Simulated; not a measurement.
**Sr2MgAl3: convergence and level of theory in optics**

Aim: to see which settings the spectrum of Sr2MgAl3 depends on, and what each costs.

Program: an electronic-structure code. Level of theory: DFT, PBE, plane-wave PAW, default files, scalar-relativistic, independent-particle optical response without local fields. Results are calculated unless marked as measured.

## Step 1: Starting point

The structure is hexagonal, space group P6_3/mmc (No. 194). Conventional cell: a = 6.370 Å, b = 6.370 Å, c = 10.140 Å, α = 90.00°, β = 90.00°, γ = 120.00°. Nearest to Sr lie 9 Al at 3.64 to 3.72 Å and 3 Mg at 3.73 Å and 4 Sr at 3.86 to 3.87 Å. Al has 2 Mg at 3.13 Å and 4 Al at 3.18 to 3.19 Å and 6 Sr at 3.64 to 3.72 Å nearest. Nearest to Mg lie 6 Al at 3.13 Å and 6 Sr at 3.73 Å. Farther neighbours are not listed.

## Step 2: Spectrum

The spectrum is a sum over vertical transitions between filled and empty bands at the fixed density, so many empty bands are needed.

input.yaml

```yaml
crystal:
  lattice:
    - [6.3699, 0.0, 0.0]
    - [-3.18495, 5.5164952196, 0.0]
    - [0.0, 0.0, 10.14]
  atoms:
    - { symbol: Sr, position: [0.6666666667, 0.3333333333, 0.94038] }
    - { symbol: Sr, position: [0.3333333333, 0.6666666667, 0.44038] }
    - { symbol: Sr, position: [0.6666666667, 0.3333333333, 0.55962] }
    - { symbol: Sr, position: [0.3333333333, 0.6666666667, 0.05962] }
    - { symbol: Al, position: [0.6672, 0.8336, 0.75] }
    - { symbol: Al, position: [0.8336, 0.1664, 0.25] }
    - { symbol: Al, position: [0.1664, 0.3328, 0.75] }
    - { symbol: Al, position: [0.3328, 0.1664, 0.25] }
    - { symbol: Al, position: [0.1664, 0.8336, 0.75] }
    - { symbol: Al, position: [0.8336, 0.6672, 0.25] }
    - { symbol: Mg, position: [0.0, 0.0, 0.5] }
    - { symbol: Mg, position: [0.0, 0.0, 0.0] }
kpoints:
  mp_grid: { grid: [4, 4, 3] }
scf:
  occupations: { method: fermi_dirac, width: 0.05 }
hamiltonian:
  xc: pbe
  pseudopotentials: { kind: paw }
output:
  optics:
    e_range: [0, 14]
    de: 0.05
    sigma: 0.1
    drude_damping: 0.05
    nscf_kmesh: { grid: [6, 6, 2] }
    bands: { spectra_wanted_up_to: 14 }
```

Started as:

```sh
$ dft run input.yaml --threads 4 --pin off --max-ram 8192MiB --backend cpu --events-out ev --progress --plain --runs-dir out
```

Numbers of over 12 decimals in the logs are rounded to 6 here.

The program printed:

```text
[...]
Crystal: 12 atoms, lattice volume = 356.315 Å³
Basis set: ecut = 420 eV, 6957 PW (Γ)
Bands: 51, of which v1, the nominal top of the filled ones, is band 39 counted from 1 (38 counted from 0)
[...]
Space group: P63/mmc (ITA 194), of the structure as read, at distance tolerance 7.1e-5 Å
k-points: 8 of 48
[...]
SCF 1 converged in 11 iterations: F = -21251.027929 eV  dr2 = 7.22e-13
[...]
SCF converged after 11 iterations
Free energy (F): -21251.027929 eV
[...]
Fermi energy:    5.578531 eV
[...]
(head of the table of spectra)
# intraband_term = drude
# n_periodic_directions = 3
# eps1_interband_at_0(xx yy zz xy xz yz) = 531.645009 531.645009 270.572200 0.000000 0.000000 0.000000
# eps1_interband_at_0_completed(xx yy zz) = 531.659540 531.659540 270.586748
# k_sum = mesh_cells
# eps2_relative_error = 0.0036
# drude_weight_relative_error = 0.0060
# eps1_interband_at_0_relative_error = 0.0054
# f_sum_interband_n_eff(xx yy zz) = 51.126241 51.126241 53.880797
# f_sum_interband_n_eff_momentum_only(xx yy zz) = 54.045000 54.045000 56.186603
# fermi_ev = 5.673667
# fermi_mp_grid = 6 6 2
# fermi_mp_shift = 0 0 0
# occupation_method = fermi_dirac
# smearing_width_ev = 5e-2
# drude_damping_ev = 5e-2
# drude_plasma_energy_squared_ev2(xx yy zz xy xz yz) = 21.058583 21.058583 10.721856 -0.000000 0.000000 0.000000
# drude_plasma_energy_ev(xx yy zz) = 4.588963 4.588963 3.274425
# f_sum_intraband_n_eff(xx yy zz) = 5.441873 5.441873 2.770698
# f_sum_n_eff(xx yy zz) = 56.568114 56.568114 56.651495 of n_electrons = 78.000000
```

It took 2.3 min on 4 threads of AMD EPYC 9R14 (Zen 4), shared host; peak memory 2.6 GiB.

Numbers from this step:

| Property | Result |
| --- | --- |
| main peak of the optical conductivity above 1 eV, first axis | 1.874 eV |
| centre of weight of the strongest loss peak in the window | 10.38 eV |
| Drude plasma energy, first axis | 4.589 eV |
| bands summed | 139 |
| spectra valid up to | 16.97 eV |
| program's estimate of the k-sum error in Im epsilon | 0.36 % |
| electrons in the f-sum | 56.57 |

The Im ε has structure finer than the step of the table below, so its rows give means over 0.5 eV, whole bins alone (the curve runs from 0.3 to 14 eV). Peaks (eV: height): E ∥ x or y 1.85: 18.8; E ∥ z 1.10: 61.1.

Table of Im ε by photon energy; means over each step:

```csv
photon energy (eV),E ∥ x or y,E ∥ z
1.0,33.2,49.4
1.5,16.0,26.6
2.0,15.1,15.6
2.5,11.2,10.4
3.0,8.60,7.53
3.5,5.95,6.99
4.0,3.63,5.46
4.5,2.41,3.30
5.0,2.10,2.77
5.5,1.56,2.07
6.0,1.23,1.50
6.5,0.970,1.26
7.0,0.661,0.811
7.5,0.455,0.663
8.0,0.355,0.459
8.5,0.294,0.322
9.0,0.253,0.213
9.5,0.206,0.137
10.0,0.154,0.121
10.5,0.109,0.0985
11.0,0.0809,0.0739
11.5,0.0733,0.0602
12.0,0.0648,0.0452
12.5,0.0483,0.0302
13.0,0.0378,0.0259
13.5,0.0297,0.0231
```

## Step 3: Functional LDA

The cell stays as it is, so only the potential changes with the functional.

This step: DFT, LDA, plane-wave PAW, default files, scalar-relativistic, independent-particle optical response without local fields.

Edit input.yaml of step 2 so:

```diff
@@ -23,3 +23,3 @@
 hamiltonian:
-  xc: pbe
+  xc: lda
   pseudopotentials: { kind: paw }
```

The program printed:

```text
[...]
Crystal: 12 atoms, lattice volume = 356.315 Å³
Basis set: ecut = 420 eV, 6957 PW (Γ)
Bands: 51, of which v1, the nominal top of the filled ones, is band 39 counted from 1 (38 counted from 0)
[...]
k-points: 8 of 48
[...]
SCF 1 converged in 10 iterations: F = -20658.813271 eV  dr2 = 2.07e-12
[...]
SCF converged after 10 iterations
Free energy (F): -20658.813271 eV
[...]
Fermi energy:    5.374933 eV
[...]
(head of the table of spectra)
# intraband_term = drude
# n_periodic_directions = 3
[...]
# eps1_interband_at_0_completed(xx yy zz) = 551.639485 551.639485 296.418314
# k_sum = mesh_cells
# eps2_relative_error = 0.0037
# drude_weight_relative_error = 0.0116
# eps1_interband_at_0_relative_error = 0.0056
# f_sum_interband_n_eff(xx yy zz) = 51.146490 51.146490 53.704122
# f_sum_interband_n_eff_momentum_only(xx yy zz) = 54.100711 54.100711 56.111829
# fermi_ev = 5.463569
# fermi_mp_grid = 6 6 2
# fermi_mp_shift = 0 0 0
# occupation_method = fermi_dirac
# smearing_width_ev = 5e-2
# drude_damping_ev = 5e-2
[...]
# drude_plasma_energy_ev(xx yy zz) = 4.544033 4.544033 3.331108
# f_sum_intraband_n_eff(xx yy zz) = 5.335833 5.335833 2.867455
# f_sum_n_eff(xx yy zz) = 56.482322 56.482322 56.571577 of n_electrons = 78.000000
```

Run time: 2.3 min. Hardware: 4 threads; peak memory 2.7 GiB.

This step gave:

```
main peak of the optical conductivity above 1 eV, first axis : 1.782 eV
centre of weight of the strongest loss peak in the window    : 10.33 eV
Drude plasma energy, first axis                              : 4.544 eV
spectra valid up to                                          : 16.87 eV
program's estimate of the k-sum error in Im epsilon          : 0.37 %
electrons in the f-sum                                       : 56.48
```

The Im ε, E ∥ x or y has structure finer than the step of the table below, so its rows give means over 0.5 eV, whole bins alone (the curve runs from 0.3 to 14 eV). Peaks (eV: height): base run 1.85: 18.8; functional LDA 1.75: 20.5.

The runs together, line E ∥ x or y. The Im ε, E ∥ x or y by photon energy; means over each step:

```csv
photon energy (eV),base run,functional LDA
1.0,33.2,32.4
1.5,16.0,17.8
2.0,15.1,14.9
2.5,11.2,11.4
3.0,8.60,8.27
3.5,5.95,5.67
4.0,3.63,3.49
4.5,2.41,2.43
5.0,2.10,2.03
5.5,1.56,1.55
6.0,1.23,1.21
6.5,0.970,0.936
7.0,0.661,0.622
7.5,0.455,0.429
8.0,0.355,0.345
8.5,0.294,0.283
9.0,0.253,0.244
9.5,0.206,0.190
10.0,0.154,0.141
10.5,0.109,0.102
11.0,0.0809,0.0767
11.5,0.0733,0.0709
12.0,0.0648,0.0609
12.5,0.0483,0.0453
13.0,0.0378,0.0362
13.5,0.0297,0.0284
```

The conductivity's main peak above 1 eV goes from 1.87 to 1.78 eV, the Drude plasma energy along the first axis goes from 4.59 to 4.54 eV and the centre of weight of the strongest loss peak goes from 10.4 to 10.3 eV, at about the same cost.

## Step 4: Functional r2SCAN

Against step 2, at the same geometry, the functional and the cutoff change.

One rung up from the GGA: a meta-GGA.

This step: DFT, r2SCAN, plane-wave PAW, default files, scalar-relativistic, independent-particle optical response without local fields.

Edit input.yaml of step 3 so:

```diff
@@ -23,3 +23,3 @@
 hamiltonian:
-  xc: lda
+  xc: r2scan
   pseudopotentials: { kind: paw }
```

Total energies of two functionals don't compare. The cutoff isn't typed and follows the default for these files.

The program printed:

```text
[...]
Crystal: 12 atoms, lattice volume = 356.315 Å³
Basis set: ecut = 500 eV, 9043 PW (Γ), exchange–correlation on 192×192×300 points (64 copies of the dense FFT grid, shifted against one another)
Bands: 51, of which v1, the nominal top of the filled ones, is band 39 counted from 1 (38 counted from 0)
[...]
k-points: 8 of 48
[...]
SCF 1 converged in 11 iterations: F = -21317.404413 eV  dr2 = 3.61e-12
[...]
SCF converged after 11 iterations
Free energy (F): -21317.404413 eV
[...]
Fermi energy:    5.604426 eV
[...]
(head of the table of spectra)
# intraband_term = drude
# n_periodic_directions = 3
[...]
# eps1_interband_at_0_completed(xx yy zz) = 470.384504 470.384504 208.766068
# k_sum = mesh_cells
# eps2_relative_error = 0.0036
# drude_weight_relative_error = 0.0045
# eps1_interband_at_0_relative_error = 0.0062
# f_sum_interband_n_eff(xx yy zz) = 53.986738 53.986738 57.228477
# f_sum_interband_n_eff_momentum_only(xx yy zz) = 51.434159 51.434159 53.781343
# fermi_ev = 5.716095
# fermi_mp_grid = 6 6 2
# fermi_mp_shift = 0 0 0
# occupation_method = fermi_dirac
# smearing_width_ev = 5e-2
# drude_damping_ev = 5e-2
[...]
# drude_plasma_energy_ev(xx yy zz) = 4.759635 4.759635 3.233307
# f_sum_intraband_n_eff(xx yy zz) = 5.854185 5.854185 2.701551
# f_sum_n_eff(xx yy zz) = 59.840923 59.840923 59.930028 of n_electrons = 78.000000
```

Elapsed: 3.1 min, on 4 threads; peak memory 3.2 GiB; 11 min of CPU time.

Numbers from this step:

* main peak of the optical conductivity above 1 eV, first axis: 2.208 eV
* centre of weight of the strongest loss peak in the window: 10.87 eV
* Drude plasma energy, first axis: 4.760 eV
* spectra valid up to: 18.16 eV
* program's estimate of the k-sum error in Im epsilon: 0.36 %
* electrons in the f-sum: 59.84

The Im ε, E ∥ x or y has structure finer than the step of the table below, so its rows give means over 0.5 eV, whole bins alone (the curve runs from 0.3 to 14 eV). Peaks (eV: height): base run 1.85: 18.8; functional r2SCAN 2.20: 14.8.

The runs together, line E ∥ x or y. The Im ε, E ∥ x or y by photon energy; means over each step:

```csv
photon energy (eV),base run,functional r2SCAN
1.0,33.2,36.7
1.5,16.0,14.7
2.0,15.1,13.3
2.5,11.2,10.9
3.0,8.60,9.03
3.5,5.95,7.44
4.0,3.63,4.93
4.5,2.41,2.99
5.0,2.10,2.18
5.5,1.56,1.92
6.0,1.23,1.45
6.5,0.970,1.17
7.0,0.661,0.948
7.5,0.455,0.659
8.0,0.355,0.461
8.5,0.294,0.356
9.0,0.253,0.301
9.5,0.206,0.259
10.0,0.154,0.234
10.5,0.109,0.181
11.0,0.0809,0.123
11.5,0.0733,0.0927
12.0,0.0648,0.0763
12.5,0.0483,0.0718
13.0,0.0378,0.0595
13.5,0.0297,0.0441
```

The conductivity's main peak above 1 eV goes from 1.87 to 2.21 eV, the Drude plasma energy along the first axis goes from 4.59 to 4.76 eV and the centre of weight of the strongest loss peak goes from 10.4 to 10.9 eV, at 1.4 times the base run's time.

## Step 5: The ladder

Times are for 4 threads of AMD EPYC 9R14 (Zen 4), shared host. Results by setting:

```csv
no.,run,"main peak of the optical conductivity above 1 eV, first axis (eV)","Drude plasma energy, first axis (eV)",centre of weight of the strongest loss peak in the window (eV),time,memory (GiB)
1,spectrum,1.874,4.589,10.38,2.3 min,2.6
2,functional LDA,1.782,4.544,10.33,2.3 min,2.7
3,functional r2SCAN,2.208,4.760,10.87,3.1 min,3.2
```

## Step 6: Results

```json
{"main peak of the optical conductivity above 1 eV, first axis": "1.87 eV", "Drude plasma energy, first axis": "4.59 eV", "centre of weight of the strongest loss peak in the window, first axis": "10.4 eV"}
```

In words: The Drude plasma energy along the first axis moves most in “functional r2SCAN” (+4 %). It changes by under 1 % in “functional LDA”. Along x the bare Drude plasma energy is 4.6 eV; Re ε first rises through zero at 10.34 eV, higher, since interband strength adds to the carriers'. In the base run ε includes the program's bounded estimate of what the bands above those summed add. The carriers' damping of 0.05 eV is typed, not computed; at 0.8 eV the carriers give 4 % of Im ε along the first axis; the rest comes from the sum over bands, which at low energy also holds close bands and the noise of the mesh. The Fermi-Dirac width of 0.05 eV acts as an electron temperature of 580 K in the carriers' term.

[Logs are printed without paths, hosts, clocks, repeated set-up lines and the standing remarks that a program may print on its own settings, such as how far it seeks lower states.]

[Hosts, paths, dates, database ids (printed as entryN), source tags and the programs' standing remarks are cut or masked in the printed files.]
